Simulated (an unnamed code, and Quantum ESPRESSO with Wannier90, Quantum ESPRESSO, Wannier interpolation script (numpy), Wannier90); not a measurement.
## Do two codes agree on the Hall response of TiAu?

The same cell of TiAu goes through two programs. Which numbers are robust?

Method: PBE, plane waves, spinors with spin–orbit coupling; Wannier interpolation, in the unnamed code, and Quantum ESPRESSO with Wannier90.

### Step 1. The structure

The structure is tetragonal, space group P4/nmm (No. 129). Conventional cell: a = 3.322 Å, b = 3.322 Å, c = 6.103 Å, α = 90.00°, β = 90.00°, γ = 90.00°. Ti has 5 Au at 2.72 to 3.03 Å and 4 Ti at 2.87 Å nearest. Au has 5 Ti at 2.72 to 3.03 Å and 4 Au at 2.90 Å nearest. Farther neighbours are not listed.

The cell is taken from the Materials Project. The cell comes from a database of computed structures and need not be a phase that has been made.

### Step 2. Self-consistent run, the unnamed code

Without spin–orbit coupling the spin Hall conductivity of a non-magnetic crystal vanishes, so the run uses two-component states. It also sets the energy scale for the windows of the Wannier step. A path through the zone is solved too, as a test for the model.

File input.yaml:

```yaml
crystal:
  lattice:
    - [3.32226218, 0.0, 0.0]
    - [0.0, 3.32226218, 0.0]
    - [0.0, 0.0, 6.10292196]
  atoms:
    - { symbol: Ti, position: [0.0, 0.5, 0.86449885] }
    - { symbol: Ti, position: [0.5, 0.0, 0.13550115] }
    - { symbol: Au, position: [0.0, 0.5, 0.36034485] }
    - { symbol: Au, position: [0.5, 0.0, 0.63965515] }
kpoints:
  mp_grid: { grid: [5, 5, 3] }
  band_path:
    path:
      - [0.0, 0.0, 0.0]
      - [0.0, 0.5, 0.0]
      - [0.5, 0.5, 0.0]
      - [0.0, 0.0, 0.0]
      - [0.0, 0.0, 0.5]
      - [0.0, 0.5, 0.5]
    npoints: 15
scf:
  occupations: { method: fermi_dirac, width: 0.05 }
  n_extra_bands: 44
  max_iter: 120
hamiltonian:
  xc: pbe
magnetization:
  noncollinear: true
  spin_orbit: true
output:
  write_bands: true
  eigenvalues: true
checkpoint:
  write: ck
```

The run is started by

```console
$ dft run input.yaml --threads 4 --pin off --max-ram 9216MiB --backend cpu --events-out ev --progress --plain --runs-dir out
```

Numbers of over 12 decimals in the logs are rounded to 6 here.

Output:

```text
scf.n_extra_bands = 44 over 62 filled bands (N_el = 62.0): the run solves 106 bands
Engine: dft, aarch64-unknown-linux-gnu
Pseudopotentials: kind: paw_fr
Pseudopotential: Ti, paw_fr, valence charge 12, recommended cutoff 420 eV (normal), Ti.paw#standard-fr
Pseudopotential: Au, paw_fr, valence charge 19, recommended cutoff 420 eV (normal), Au.paw#standard-fr
Functional definition: PBE
[...]
k-point 0: bands = [... 58 lower, 16.7018, 16.7018, 18.0506, 18.0506, 18.1296, 18.1296, 18.8965, 18.8965, ... 40 higher]
  k-point 1: bands = [... 58 lower, 16.8537, 16.8537, 18.1553, 18.1553, 18.2148, 18.2148, 18.8932, 18.8932, ... 40 higher]
  k-point 2: bands = [... 58 lower, 16.8037, 16.8037, 18.2469, 18.2469, 18.4005, 18.4005, 18.6537, 18.6537, ... 40 higher]
  k-point 11: bands = [... 58 lower, 16.7302, 16.7302, 16.9217, 16.9217, 17.0450, 17.0450, 19.0766, 19.0766, ... 40 higher]
[key lines of the parts left out:]
SCF converged after 12 iterations
Magnetization: |M| = 0.0000 μB,  M = (+0.0000, +0.0000, +0.0000) μB
Free energy (F): -31374.928507 eV
Fermi energy:    17.559897 eV
```

Run time: 38 s. Hardware: 4 threads of Arm Neoverse V1, shared host; peak memory 1 GiB; 2.4 min of CPU time.

Read from the output:

```yaml
fermi_energy: 17.56 eV
```

The run, held to time reversal, converged; its Fermi energy lies at 17.56 eV on this program's zero.

### Step 3. Overlaps and projections

The dense sums are done on a tight-binding model made from this coarse mesh. The frozen window covers the Fermi energy, where the model has to be best; the outer window reaches high to give the trial orbitals states to project on.

Trial orbitals: Ti 4s, Ti 4p, Ti 3d, Au 6s, Au 6p and Au 5d (72 spinor functions). The windows are counted from the Fermi energy of the run before: outer to 37.9 eV above it, frozen to 2.0 eV.

input.yaml, the sections that differ from step 2:

```yaml
kpoints:
  mp_grid: { grid: [5, 5, 3] }
checkpoint:
  read: ck
output:
  wannier:
    kmesh: [4, 4, 3]
    projections:
      - { species: Ti, l: s, shell: 4 }
      - { species: Ti, l: p, shell: 4 }
      - { species: Ti, l: d, shell: 3 }
      - { species: Au, l: s, shell: 6 }
      - { species: Au, l: p, shell: 6 }
      - { species: Au, l: d, shell: 5 }
    seedname: w
    disentanglement: { window: [8.62, 55.43], frozen_window: [8.62, 19.56] }
# crystal, scf, hamiltonian, magnetization: as in step 2
```

Output:

```text
Ti: the file doesn't list 4p, so it is added from the neutral free atom; the dataset's partial waves leave at most 2.0e-3 of an orbital's norm unspanned inside its sphere
Au: the file doesn't list 6p, so it is added from the neutral free atom; the dataset's partial waves leave at most 1.8e-2 of an orbital's norm unspanned inside its sphere
[...]
Crystal: 4 atoms, lattice volume = 67.361 Å³
[...]
k-point 0: bands = [... 58 lower, 16.7018, 16.7018, 18.0506, 18.0506, 18.1296, 18.1296, 18.8965, 18.8965, ... 40 higher]
  k-point 1: bands = [... 58 lower, 16.8537, 16.8537, 18.1553, 18.1553, 18.2147, 18.2147, 18.8932, 18.8932, ... 40 higher]
  k-point 2: bands = [... 58 lower, 16.8037, 16.8037, 18.2469, 18.2469, 18.4005, 18.4005, 18.6537, 18.6537, ... 40 higher]
  k-point 11: bands = [... 58 lower, 16.7302, 16.7302, 16.9217, 16.9217, 17.0450, 17.0450, 19.0766, 19.0766, ... 40 higher]
[key lines of the parts left out:]
SCF converged after 3 iterations
Magnetization: |M| = 0.0000 μB,  M = (+0.0000, +0.0000, +0.0000) μB
Free energy (F): -31374.928507 eV
Fermi energy:    17.559885 eV
```

Elapsed: 100 s, on 4 threads; peak memory 1.7 GiB; 6.2 min of CPU time.

The run wrote the overlaps, projections and energies for the next step.

### Step 4. Berry-phase sums

Now the model is summed over the zone. Several meshes show the convergence; the finer ones use the symmetry of the state to skip equivalent points.

A script picks the subspace from the projections, lowers the spread by a short descent, and takes spin and orbital operators from the orthonormalised projections. Pairs of states closer than 0.02 eV are damped in the spin and orbital sums (the key broadening serves the optics alone). Meshes are rounded to multiples of the Wannier mesh, and the results are averaged over the point group, which imposes its zeros and equalities. The tops of the windows are set anew from the energies on the Wannier mesh. The key l_leaves_out drops the listed p shells from the orbital operator. 

File berry.in:

```
seed = w
model = projections
fermi_energy = 17.55990
temperature = 300
threads = 4
electrons = 30
meshes = 16 16 12  32 32 24  48 48 36
reduce_mesh = true
outer_window = 8.62 54.95
frozen_window = 8.62 19.56
subspace_iterations = 15
spread_steps = 150
start = atomic
l_leaves_out = 3 4 9 10  # p shells of the metals
broadening = 0.1
bands_file = bands.tsv
path = 0 0 0  0 0.5 0  0.5 0.5 0  0 0 0  0 0 0.5  0 0.5 0.5
check_window = 1.5
```

The run is started by

```console
$ python berry.py berry.in
```

Output:

```text
Wannier interpolation of Berry-phase quantities

 bands 172, functions 72, k-points 48 (4 4 3), neighbours 6
 states in the outer window: 130 to 136; frozen: 36 to 40
 subspace: Omega_I = 56.9023 A^2 after 15 iterations; least singular value of the projections 7.45e-02; spread descent 150 steps; share on the trial orbitals 0.9869
 total spread 71.4080 A^2
   n      centre (A)                     spread (A^2)
   1    0.1391    1.7291    5.8902     1.1476
   2   -0.0483    1.7519    5.8896     1.1354
   3    1.5467   -0.0506    0.2338     1.1294
   4    1.6085   -0.0659    0.2044     1.1378
   5   -0.0027    1.6580    4.4478     1.1686
   6    0.0096    1.6465    4.4527     1.1710
[...]
sums are averaged over 32 operations of the point group (16 with time reversal)
 Fermi level of the model for 30 electrons at 300 K: 17.5750 eV (+15 meV from the typed one)

 bands on the path within 1.5 eV of the Fermi level: miss against the run's own, r.m.s. 9.6 meV, largest 70 meV (1716 levels)
 model ready after 76 s

 anomalous Hall conductivity at the Fermi level (S/cm)
   mesh            T = 0: yz          zx          xy    |  T: yz          zx          xy       seconds   points summed
   16   16   12          0.0         0.0         0.0  |         0.0         0.0         0.0      13.5      3072
   32   32   24          0.0         0.0         0.0  |         0.0         0.0         0.0      15.8      3600
   48   48   36          0.0         0.0         0.0  |         0.0         0.0         0.0      40.1      9408
 mesh 16 16 12: spin Hall z:xy x:yz y:zx     286.4      66.3      50.8; orbital    2542.8    2398.1    1526.8; Nernst   0.000   0.000   0.000
 mesh 32 32 24: spin Hall z:xy x:yz y:zx     286.9      59.5      50.8; orbital    2554.9    2404.4    1501.0; Nernst   0.000   0.000   0.000
 mesh 48 48 36: spin Hall z:xy x:yz y:zx     290.9      59.8      55.6; orbital    2549.7    2405.0    1519.1; Nernst   0.000   0.000   0.000
 largest part removed by the averaging on the shifted mesh 16 16 12 (noise of model and mesh): ahc 10, shc 18, ohc 93

 at the Fermi level, T = 300 K: states below 30.000, density of states 2.184 /eV a cell
[...]
plasma energies xx yy zz (eV):    4.302    4.302    2.770
[...]
spin Hall conductivity ((hbar/e) S/cm); rows current, columns field
   x         0.0        0.0        0.0
             0.0        0.0       59.8
             0.0      -55.6        0.0
   y         0.0        0.0      -59.8
             0.0        0.0        0.0
            55.6        0.0        0.0
   z         0.0      290.9        0.0
          -290.9        0.0        0.0
             0.0        0.0        0.0
 orbital (atom-centred) Hall conductivity ((hbar/e) S/cm); rows current, columns field
   x         0.0        0.0        0.0
             0.0        0.0     2405.0
             0.0    -1519.1        0.0
   y         0.0        0.0    -2405.0
             0.0        0.0        0.0
          1519.1        0.0        0.0
   z         0.0     2549.7        0.0
         -2549.7        0.0        0.0
             0.0        0.0        0.0
[...]
done after 145 s
```

The job ended after 2.4 min (4 threads; peak memory 0.91 GiB).

The model follows the run's bands within 1.5 eV of the Fermi energy to 9.6 meV r.m.s. and 70 meV at worst, inside the 50 and 400 meV that were set as limits.

On the meshes from coarse to fine the spin Hall component z:xy at 300 K reads 286, 287 and 291 (hbar/e) S/cm. The last step changes it by about 1 %, so at the Fermi energy the sum has settled for this model.

T = 300 K, mesh [48, 48, 36]. The spin Hall conductivity by shift of the Fermi energy, zero at the neutral filling; values in (hbar/e) S/cm:

```
shift of the Fermi energy (eV)   z:xy   x:yz   y:zx
                         -1.50  -22.3    193    213
                         -1.40   91.8    229    152
                         -1.30    208    251    139
                         -1.20    243    267    219
                         -1.10    206    295    286
                         -1.00    159    364    383
                         -0.90    114    377    432
                         -0.80    148    118    162
                         -0.65    227   -121  -75.7
                         -0.55    426   -183   -256
                         -0.45    459  -16.7   -118
                         -0.35    411   53.3  -51.2
                         -0.25    355   78.2  -11.1
                         -0.15    313   84.7   43.8
                         -0.05    294   73.2     54
                          0.00    291   59.8   55.6
                          0.05    287   42.8   55.5
                          0.15    252      2   51.9
                          0.25    251   39.1   87.8
                          0.35    298   80.1    118
                          0.45    351   97.8    136
                          0.55    384    122    169
                          0.65    410   68.2    132
                          0.80    467    220    173
                          0.90    395    329    263
                          1.00    163    134   31.2
                          1.10    135    132  -39.9
                          1.20    115    172    -22
                          1.30   14.6    201   -2.8
                          1.40   -155    223    9.9
                          1.50   -106    253   19.9
```

### Step 5. SCF on spinors, Quantum ESPRESSO

The second program starts from the same cell.

File scf.in:

```
&control
  calculation = 'scf', prefix = 'w', outdir = './tmp', pseudo_dir = './pseudo'
/
&system
  ibrav = 0, nat = 4, ntyp = 2
  ecutwfc = 63
  occupations = 'smearing', smearing = 'fd', degauss = 0.003675
  nbnd = 107
  noncolin = .true., lspinorb = .true.
/
&electrons
  conv_thr = 1e-09, mixing_beta = 0.4, mixing_mode = 'plain', electron_maxstep = 100
/
CELL_PARAMETERS angstrom
 3.32226218 0.00000000 0.00000000
 0.00000000 3.32226218 0.00000000
 0.00000000 0.00000000 6.10292196
ATOMIC_SPECIES
 Ti 1.0 Ti.upf
 Au 1.0 Au.upf
ATOMIC_POSITIONS crystal
 Ti 0.00000000 0.50000000 0.86449885
 Ti 0.50000000 0.00000000 0.13550115
 Au 0.00000000 0.50000000 0.36034485
 Au 0.50000000 0.00000000 0.63965515
K_POINTS automatic
 5 5 3 0 0 0
```

The run is started by

```console
$ OMP_NUM_THREADS=1 mpirun -n 4 pw.x -nk 4 -in scf.in > scf.out
```

Output:

```text
[excerpt: banner, timings and solver notes left out]
Program PWSCF v.7.5 starts
     bravais-lattice index     =            0
     lattice parameter (alat)  =       6.2782  a.u.
     unit-cell volume          =     454.5715 (a.u.)^3
     number of atoms/cell      =            4
     number of atomic types    =            2
     number of electrons       =        62.00
     number of Kohn-Sham states=          107
[...]
Called by electrons:
     Called by c_bands:
     Called by *egterg:
     Called by h_psi:
     General routines
     Parallel routines
=------------------------------------------------------------------------------=
   JOB DONE.
=------------------------------------------------------------------------------=
=------------------------------------------------------------------------------=
   JOB DONE.
=------------------------------------------------------------------------------=
[key lines of the parts left out:]
!    total energy              =    -828.33782335 Ry
the Fermi energy is    17.6058 ev
convergence has been achieved in  11 iterations
```

This step gave:

```
Fermi energy : 17.61 eV
```

The run, held to time reversal, converged; its Fermi energy lies at 17.61 eV on this program's zero.

### Step 6. States on the Wannier mesh

This interface needs every point of a uniform mesh, without symmetry, and many empty states for the outer window.

File nscf.in:

```
&control
  calculation = 'nscf', prefix = 'w', outdir = './tmp', pseudo_dir = './pseudo', verbosity = 'low'
/
&system
  ibrav = 0, nat = 4, ntyp = 2
  ecutwfc = 63
  occupations = 'smearing', smearing = 'fd', degauss = 0.003675
  nbnd = 178
  noncolin = .true., lspinorb = .true.
  nosym = .true., noinv = .true.
/
&electrons
  conv_thr = 1e-09, mixing_beta = 0.4, mixing_mode = 'plain', electron_maxstep = 100, diago_full_acc = .true.
/
CELL_PARAMETERS angstrom
 3.32226218 0.00000000 0.00000000
 0.00000000 3.32226218 0.00000000
 0.00000000 0.00000000 6.10292196
ATOMIC_SPECIES
 Ti 1.0 Ti.upf
 Au 1.0 Au.upf
ATOMIC_POSITIONS crystal
 Ti 0.00000000 0.50000000 0.86449885
 Ti 0.50000000 0.00000000 0.13550115
 Au 0.00000000 0.50000000 0.36034485
 Au 0.50000000 0.00000000 0.63965515
K_POINTS crystal
48
 0.0000000000 0.0000000000 0.0000000000 0.02083333
 0.0000000000 0.0000000000 0.3333333333 0.02083333
 0.0000000000 0.0000000000 0.6666666667 0.02083333
 ... (the rest of the uniform mesh)
```

The run is started by

```console
$ OMP_NUM_THREADS=1 mpirun -n 4 pw.x -nk 4 -in nscf.in > nscf.out
```

Output:

```text
[excerpt: banner, timings and solver notes left out]
[banner, memory and clock lines left out]
     bravais-lattice index     =            0
     lattice parameter (alat)  =       6.2782  a.u.
     unit-cell volume          =     454.5715 (a.u.)^3
     number of atoms/cell      =            4
     number of atomic types    =            2
     number of electrons       =        62.00
     number of Kohn-Sham states=          178
     kinetic-energy cutoff     =      63.0000  Ry
     charge density cutoff     =     252.0000  Ry
[...]
48.6388  48.6388  49.6136  49.6136  51.2441  51.2441  51.3692  51.3692
    53.0797  53.0797  54.1419  54.1419  54.1936  54.1936  54.5148  54.5148
    54.8871  54.8871  55.9307  55.9307  56.1495  56.1495  56.3488  56.3488
    56.4888  56.4888  57.0559  57.0559  57.1747  57.1747  57.9204  57.9204
    58.4471  58.4471
     the Fermi energy is    17.6369 ev
     (compare with:    17.6058 eV, computed in scf)
     XML data file, pseudopotentials, collected wavefunctions
```

### Step 7. The interface to Wannier90

Overlaps between neighbouring points give spreads and the position operator; the spin matrices serve the spin current.

File pw2wan.in:

```
&inputpp
  outdir = './tmp', prefix = 'w', seedname = 'w'
  write_mmn = .true., write_amn = .true., write_spn = .true., spn_formatted = .true.
/
```

The run is started by

```console
$ OMP_NUM_THREADS=1 mpirun -n 4 pw2wannier90.x -in pw2wan.in > pw2wannier90.out
```

Output:

```text
[excerpt: banner, timings and solver notes left out]
[banner, memory and clock lines left out]
     Reading nscf_save data
     ./tmp/w.save/
     IMPORTANT: XC functional enforced from input :
     Exchange-correlation= PBE
                           (   1   4   3   4   0   0   0)
     Any further DFT definition will be discarded
     Please, verify this is what you really want
     Reading collected, re-writing distributed wavefunctions
      Spin CASE ( non-collinear )
  Wannier mode is: standalone
  -----------------
  *** Reading nnkp
  -----------------
[...]
0.000000    0.500000    1.588067  1  1  1    1.000000
[... cut ...]
  *** Compute  A projections
  Number of local k points =       48
  AMN calculated
  ---------------
  *** Compute  M
  ---------------
  Number of local k points =       48
  MMN calculated
  ------------------
  *** Compute  Spin
  ------------------
  Number of local k points =       48
  SPIN calculated
  *** Orbital terms are not computed
  *** SHC terms are not computed
  ----------------
  *** Write bands
  ----------------
  *** Plot info is not printed
  *** Parity info is not printed
  ------------
  *** Stop pp
  ------------
     Internal routines:
     Internal routines:
```

### Step 8. Wannier90

The subspace is chosen for smoothness across the zone with the frozen states kept; with no localisation steps the functions are the projections of the trial orbitals on that subspace.

File w.win:

```
num_wann = 72
num_bands = 146
exclude_bands = 1-32
dis_win_max = 57.32
dis_froz_max = 19.61
dis_num_iter = 40
dis_conv_tol = 1e-7
dis_mix_ratio = 0.8
num_iter = 0
conv_tol = 1e-6
conv_window = 4
num_print_cycles = 50
guiding_centres = true
spinors = true
spn_formatted = true
write_u_matrices = true
begin projections
f=0.000000,0.500000,0.864499:s;p;d
f=0.500000,0.000000,0.135501:s;p;d
f=0.000000,0.500000,0.360345:s;p;d
f=0.500000,0.000000,0.639655:s;p;d
end projections
begin unit_cell_cart
ang
 3.32226218 0.00000000 0.00000000
 0.00000000 3.32226218 0.00000000
 0.00000000 0.00000000 6.10292196
end unit_cell_cart
begin atoms_frac
Ti 0.00000000 0.50000000 0.86449885
Ti 0.50000000 0.00000000 0.13550115
Au 0.00000000 0.50000000 0.36034485
Au 0.50000000 0.00000000 0.63965515
end atoms_frac
mp_grid = 4 4 3
begin kpoints
 0.0000000000 0.0000000000 0.0000000000
 0.0000000000 0.0000000000 0.3333333333
 0.0000000000 0.0000000000 0.6666666667
 ... (the rest of the uniform mesh)
end kpoints
```

The run is started by

```console
$ OMP_NUM_THREADS=1 mpirun -n 4 wannier90.x w > wannier90.out
```

Output:

```text
[excerpt: banners, tables of k-points and intermediate centres left out]
                                    SYSTEM
                                    ------
                              Lattice Vectors (Ang)
                    a_1     3.322262   0.000000   0.000000
                    a_2     0.000000   3.322262   0.000000
                    a_3     0.000000   0.000000   6.102922
                   Unit Cell Volume:      67.36055  (Ang^3)
                        Reciprocal-Space Vectors (Ang^-1)
                    b_1     1.891237   0.000000   0.000000
[...]
 All done: wannier90 exiting
```

Wannier90's subspace iteration was stopped at its cap, which is common practice; the check of the interpolation is the first test of the model.

Read from the output:

* gauge-invariant spread: 55.53 Å²
* diagonal spread: 0.006225 Å²
* off-diagonal spread: 40.43 Å²
* total spread: 95.97 Å²

Interpolated by postw90 (geninterp) along a path through the zone, the model misses the run's bands near the Fermi energy by 9.8 meV r.m.s. (62 meV at most).

(Part 1 of 2 ends here.)

[Logs and program files are shortened in this print: banners, set-up blocks, solver, clock and traceback lines can be left out without a mark of their own.]

[Logs are printed without paths, hosts, clocks, repeated set-up lines and the standing remarks that a program may print on its own settings, such as how far it seeks lower states.]

[Hosts, paths, dates, database ids (printed as entryN), source tags and the programs' standing remarks are cut or masked in the printed files.]

[Where a cell is said to come from a database of computed structures, the database is the Materials Project.]

[Lattice constants of own cells that a recipe calls measured were typed without a cited source.]
